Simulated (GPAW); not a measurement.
Consider Ge (Germanium, Fd-3m).

```xyz
2
Lattice="0.0000 2.8289 2.8289 2.8289 0.0000 2.8289 2.8289 2.8289 0.0000" Properties=species:S:1:pos:R:3 pbc="T T T"
Ge    4.2434    4.2434    4.2434
Ge    2.8289    2.8289    2.8289
```

Absorber: atom 1, with 4 Ge at 2.45 Å (tetrahedral, site symmetry -43m). Method: GPAW, PBE, excited-electron core hole (neutral cell), 8-atom cell with 5.7 Å between holes, 4×4×4 k points, dipole transitions, Gaussian full width 1.96 eV up to 4 eV, rising linearly to 3.5 eV at 25 eV.

Predict the near-edge structure at the Ge K edge.

Main maxima up to 28 eV above the zero (height): 3.4 eV (1.63), 6.4 eV (1.13), 9.8 eV (1.14) and 25.8 eV (0.97). A K edge sees empty p states on the absorber. 

The Ge K spectrum (energy from the lowest empty level; intensity scaled to a mean of 1 over the first 20 eV):

```csv
E (eV),intensity
-2.0,0.01
-1.5,0.05
-1.0,0.14
-0.5,0.34
0.0,0.64
0.5,0.94
1.0,1.16
1.5,1.26
2.0,1.32
2.5,1.44
3.0,1.58
3.5,1.63
4.0,1.54
4.5,1.34
5.0,1.15
5.5,1.08
6.0,1.10
6.5,1.13
7.0,1.09
7.5,1.00
8.0,0.95
8.5,0.99
9.0,1.07
9.5,1.13
10.0,1.14
10.5,1.11
11.0,1.07
11.5,1.02
12.0,0.96
12.5,0.89
13.0,0.79
13.5,0.70
14.0,0.64
14.5,0.61
15.0,0.61
15.5,0.64
16.0,0.69
16.5,0.74
17.0,0.77
17.5,0.79
18.0,0.79
18.5,0.78
19.0,0.77
19.5,0.77
20.0,0.78
20.5,0.80
21.0,0.81
21.5,0.81
22.0,0.80
22.5,0.79
23.0,0.79
23.5,0.80
24.0,0.84
24.5,0.89
25.0,0.93
25.5,0.96
26.0,0.97
26.5,0.94
27.0,0.89
27.5,0.83
28.0,0.77
28.5,0.72
```

The script folds with a Gaussian, whereas the core hole's own line is a Lorentzian, so the onset is too steep and the first peak too high. The unit cell's mesh shows no gap over 0.35 eV. That is right for a metallic compound; for a small-gap or correlated insulator it would be the fault of the functional or of the assumed magnetic order, and the hole would be screened too well. The holes are only 5.7 Å apart, so the shape is probably not converged with cell size; no larger cell was run here. The structure is a published determination, not relaxed.

What the underlying runs cost (GPAW, PBE, Ge, cutoff 430 eV), all on 4 MPI ranks of Intel Xeon 6975P-C (Granite Rapids), shared host:

| run | atoms | k-mesh | spectrum's k-mesh | empty bands | core hole | wall time |
| --- | --- | --- | --- | --- | --- | --- |
| SCF | 2 | 8×8×8 | – | – | – | 4.4 s |
| core-level spectrum | 8 | 3×3×3 | 4×4×4 | 111 | XCH | 19 s |

[Banner, clock and machine lines of the logs are left out without a mark of their own.]

[Logs are printed without paths, hosts, clocks, repeated set-up lines and the standing remarks that a program may print on its own settings, such as how far it seeks lower states.]

[Hosts, paths, dates, database ids (printed as entryN), source tags and the programs' standing remarks are cut or masked in the printed files.]

[Lists of maxima count a maximum above −3 eV only where it reaches 4 % of the highest in the window and stands out from its surroundings by 2 % of it (1.5 % where it reaches 55 %); shoulders and weaker maxima are passed over, and of the rest the first, up to two pre-edge ones and the few strongest are named.]
